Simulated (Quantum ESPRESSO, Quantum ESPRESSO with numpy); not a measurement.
# Band extrema and thermoelectric coefficients of KBr, part 5 of 5

How do electrons and holes move in KBr? Find the band edges, their curvature and the transport coefficients against doping.

Quantum ESPRESSO 7.5; DFT LDA, scalar-relativistic, plane waves, PseudoDojo norm-conserving pseudopotentials.

So far. Step 6 (Bands along a path): On this path the gap is indirect, 4.03 eV, with the valence top at M and the conduction bottom at Γ. The least direct gap is 4.36 eV. Step 7 (Effective masses): The refined gap is 4.034 eV, within a few meV of the value on the ground-state mesh.

## (8) Boltzmann transport at constant relaxation time

Boltzmann transport with one relaxation time: doping only moves the chemical potential, and τ drops out of the Seebeck and Hall coefficients.

This step: DFT LDA, scalar-relativistic, plane waves, PseudoDojo norm-conserving pseudopotentials (Quantum ESPRESSO with numpy post-processing).

This step gave:

| Quantity | Value |
| --- | --- |
| hole density-of-states mass at 300 K | 3.13 m_e, all valleys |
| electron density-of-states mass at 300 K | 0.305 m_e, all valleys; rough where light |
| gap used | 4.034 eV |

Rigid bands, constant relaxation time; rows that the mesh does not resolve are left out; x, y and z agree. Transport, by row, the first 40 of 47 rows:

```csv
T (K),"doping (cm^-3, + holes)",mu - E_VBM (eV),S x (uV/K),sigma/tau x (1/(Ω m s)),kappa_e/tau x (W/(m K s)),S² sigma/tau x (W/(m K² s)),"R_H, B along z (cm³/C)",Lorenz number (1e-8 V²/K²),conductivity mass (m_e),minority/majority carriers,mean S with tau ~ 1/DOS (uV/K)
300,-1.00e21,4.925,-19.8,5.66e19,4.30e14,2.22e10,-0.00613,2.54,0.498,2.60e-84,29.8
300,-3.00e20,4.502,-22.6,2.14e19,1.54e14,1.09e10,-0.0206,2.41,0.395,1.10e-76,-9.4
300,-1.00e20,4.273,-44.2,8.05e18,5.69e13,1.57e10,-0.0624,2.35,0.35,2.30e-72,-22.3
300,-3.00e19,4.14,-90.8,2.59e18,1.69e13,2.13e10,-0.208,2.17,0.326,1.30e-69,-63
300,-1.00e19,4.076,-158.9,8.88e17,5.31e12,2.24e10,-0.622,1.99,0.317,4.70e-68,-120.9
300,-3.00e18,4.031,-251,2.69e17,1.53e12,1.69e10,-2.08,1.9,0.314,8.90e-67,-205.5
300,-1.00e18,3.998,-342.1,8.99e16,5.02e11,1.05e10,-6.24,1.86,0.314,9.40e-66,-293.4
300,-1.00e17,3.937,-538.8,9.00e15,4.99e10,2.61e9,-62.4,1.85,0.313,1.00e-63,-488.5
300,1.00e17,0.1871,841.6,2.94e15,1.68e10,2.08e9,31.7,1.91,0.958,1.00e-63,785.4
300,1.00e18,0.1275,643.3,2.94e16,1.68e11,1.22e10,3.17,1.91,0.959,1.00e-65,587.1
300,3.00e18,0.099,548.7,8.82e16,5.05e11,2.65e10,1.06,1.91,0.959,1.10e-66,492.6
300,1.00e19,0.0674,445.4,2.94e17,1.68e12,5.83e10,0.316,1.91,0.959,1.00e-67,389.5
300,3.00e19,0.0378,352.1,8.79e17,5.08e12,1.09e11,0.105,1.92,0.961,1.10e-68,296.7
300,1.00e20,0.0025,252.8,2.91e18,1.72e13,1.86e11,0.0314,1.96,0.968,8.10e-70,199.1
300,3.00e20,-0.0373,169.8,8.56e18,5.29e13,2.47e11,0.0103,2.06,0.988,5.80e-71,119.3
300,1.00e21,-0.1023,98.9,2.70e19,1.83e14,2.64e11,0.0029,2.26,1.05,1.40e-72,52.5
600,-1.00e21,4.908,-38.5,5.65e19,8.99e14,8.39e10,-0.00615,2.65,0.498,2.70e-42,28.6
600,-3.00e20,4.496,-45,2.12e19,2.98e14,4.28e10,-0.0207,2.35,0.399,2.60e-38,-19.4
600,-1.00e20,4.263,-85.2,7.92e18,1.04e14,5.75e10,-0.0624,2.19,0.356,7.10e-36,-49.9
600,-3.00e19,4.119,-156.7,2.52e18,3.01e13,6.19e10,-0.208,1.99,0.335,3.80e-34,-115.5
600,-1.00e19,4.036,-239.6,8.57e17,9.73e12,4.92e10,-0.624,1.89,0.329,5.70e-33,-194.1
600,-3.00e18,3.964,-338.9,2.59e17,2.88e12,2.97e10,-2.08,1.85,0.326,7.60e-32,-290.9
600,-1.00e18,3.905,-432.2,8.65e16,9.54e11,1.62e10,-6.24,1.84,0.326,7.20e-31,-383.4
600,-1.00e17,3.784,-630,8.66e15,9.52e10,3.44e9,-62.4,1.83,0.325,7.40e-29,-580.8
600,1.00e17,0.4354,951.8,2.66e15,3.39e10,2.41e9,28.9,2.12,1.06,7.40e-29,876.9
600,1.00e18,0.3163,753.4,2.66e16,3.39e11,1.51e10,2.89,2.12,1.06,7.40e-31,678.5
600,3.00e18,0.2594,658.8,7.98e16,1.02e12,3.47e10,0.962,2.12,1.06,8.20e-32,583.9
600,1.00e19,0.1969,555.2,2.66e17,3.39e12,8.20e10,0.288,2.12,1.06,7.40e-33,480.3
600,3.00e19,0.1394,461.1,7.97e17,1.02e13,1.69e11,0.0959,2.13,1.06,8.10e-34,386.2
600,1.00e20,0.0748,359.4,2.64e18,3.40e13,3.41e11,0.0286,2.14,1.07,7.00e-35,284.5
600,3.00e20,0.0114,270.2,7.83e18,1.02e14,5.72e11,0.00937,2.18,1.08,6.80e-36,195.2
600,1.00e21,-0.0714,183.9,2.50e19,3.39e14,8.46e11,0.00264,2.26,1.13,4.10e-37,107.8
900,-3.00e20,4.485,-68,2.08e19,4.36e14,9.64e10,-0.0208,2.32,0.405,2.50e-25,-29.8
900,-1.00e20,4.245,-120.7,7.74e18,1.45e14,1.13e11,-0.0626,2.08,0.364,1.70e-23,-76.3
900,-3.00e19,4.084,-203.5,2.44e18,4.23e13,1.01e11,-0.209,1.93,0.346,4.50e-22,-155
900,-1.00e19,3.978,-291.2,8.26e17,1.39e13,7.01e10,-0.626,1.86,0.341,5.30e-21,-240.7
900,-3.00e18,3.877,-392.4,2.49e17,4.13e12,3.84e10,-2.09,1.84,0.339,6.50e-20,-340.9
900,-1.00e18,3.79,-486.3,8.33e16,1.37e12,1.97e10,-6.26,1.83,0.338,6.00e-19,-434.5
900,-1.00e17,3.61,-684.4,8.33e15,1.37e11,3.90e9,-62.6,1.83,0.338,6.10e-17,-632.4
900,1.00e17,0.7139,1025,2.39e15,4.28e10,2.51e9,25.2,1.99,1.18,6.10e-17,940.1
```

Mean of the diagonal. Table of Seebeck coefficient by p-type doping:

```csv
p-type doping (cm^-3),300 K (μV/K),600 K (μV/K),900 K (μV/K)
1.0e17,842,952,1025
1.0e18,643,753,826
3.0e18,549,659,732
1.0e19,445,555,628
3.0e19,352,461,534
1.0e20,253,359,431
3.0e20,170,270,339
1.0e21,98.9,184,245
```

The density of states has structure finer than the step of the table below, so its rows give means over 0.25 eV, whole bins alone (the curve runs from -1.5 to 5.5 eV). Peaks (eV: height): -0.340: 6.83.

Table of density of states by energy, zero at the valence-band maximum; means over each step:

```csv
energy (eV),density of states (states/eV/cell)
-1.25,2.22
-1.00,2.16
-0.75,2.35
-0.50,3.22
-0.25,2.97
0.00,0.284
0.25,0
0.50,0
0.75,0
1.00,0
1.25,0
1.50,0
1.75,0
2.00,0
2.25,0
2.50,0
2.75,0
3.00,0
3.25,0
3.50,0
3.75,0
4.00,0.00509
4.25,0.0342
4.50,0.0612
4.75,0.0910
5.00,0.258
5.25,0.464
```

Settings: bands on 18×18×18 points, 1452 star functions (5 a point), sums on 105×105×105; no shift of the gap.

The thermal density-of-states mass of electrons, 0.30 mₑ, agrees with 0.30 mₑ from the curvature and the valley count.

## (9) Summary of results

| Item | Value |
| --- | --- |
| gap | 4.034 eV, indirect |
| valence-band maximum | M |
| conduction-band minimum | Γ |
| electron masses (mₑ) | 0.301, 0.301, 0.301 |
| hole masses (mₑ) | 0.377, 2.73, 2.73 |
| hole valleys | 3 |
| Seebeck coefficient at 300 K, n-type 1e19 cm⁻³ (x, y, z) | -159, -159, -159 µV/K |
| Seebeck coefficient at 300 K, p-type 1e19 cm⁻³ (x, y, z) | 445, 445, 445 µV/K |

What this shows: KBr has an indirect gap of 4.03 eV at this level, from M to Γ, with conductivity masses of 0.30 mₑ (from the curvature) for electrons and 0.89 mₑ for holes. The conduction valley is nearly isotropic. At 1e20 cm⁻³ and 300 K the power factor over τ is larger for holes, by a factor of 12; equal relaxation times are assumed, which favours heavy bands. Between 1e17 and 1e18 cm⁻³ the Seebeck coefficient of holes falls by 198 µV/K, the (k/e) ln 10 = 198 µV/K a decade of a non-degenerate gas. Holes in wide-gap halides tend to trap themselves and hop, and such crystals are hard to dope, so the p-type rows are formal. Semilocal functionals usually give gaps that are too small, and light masses that are too light along with them. Spin–orbit coupling is left out, which can shift and split bands of the heavier elements.

Wall times in the study that this comes from, which may hold more runs than are used here (Quantum ESPRESSO's pw.x, LDA, KBr, 2 atoms, cutoff 72 Ry), all on 4 MPI ranks of Arm Neoverse V1, shared host:

| run | k-mesh | dense mesh | runs | wall time |
| --- | --- | --- | --- | --- |
| SCF | 4×4×4 | – | 1 | 3.3 s |
| cell relaxation | 6×6×6 | – | 1 | 35 s |
| SCF | 6×6×6 | – | 1 | 4.3 s |
| states at fixed density | 18×18×18 | 18×18×18 | 1 | 40 s |
| bands at fixed density | – | – | 2 | 9.7 to 34 s each |

Each time is that of one step. Some steps read the files of earlier runs, which need not all be listed here.

[Launcher and loader lines and one remark on files are left out of these logs.]

[Logs are printed without paths, hosts, clocks, repeated set-up lines and the standing remarks that a program may print on its own settings, such as how far it seeks lower states.]

[Hosts, paths, dates, database ids (printed as entryN), source tags and the programs' standing remarks are cut or masked in the printed files.]
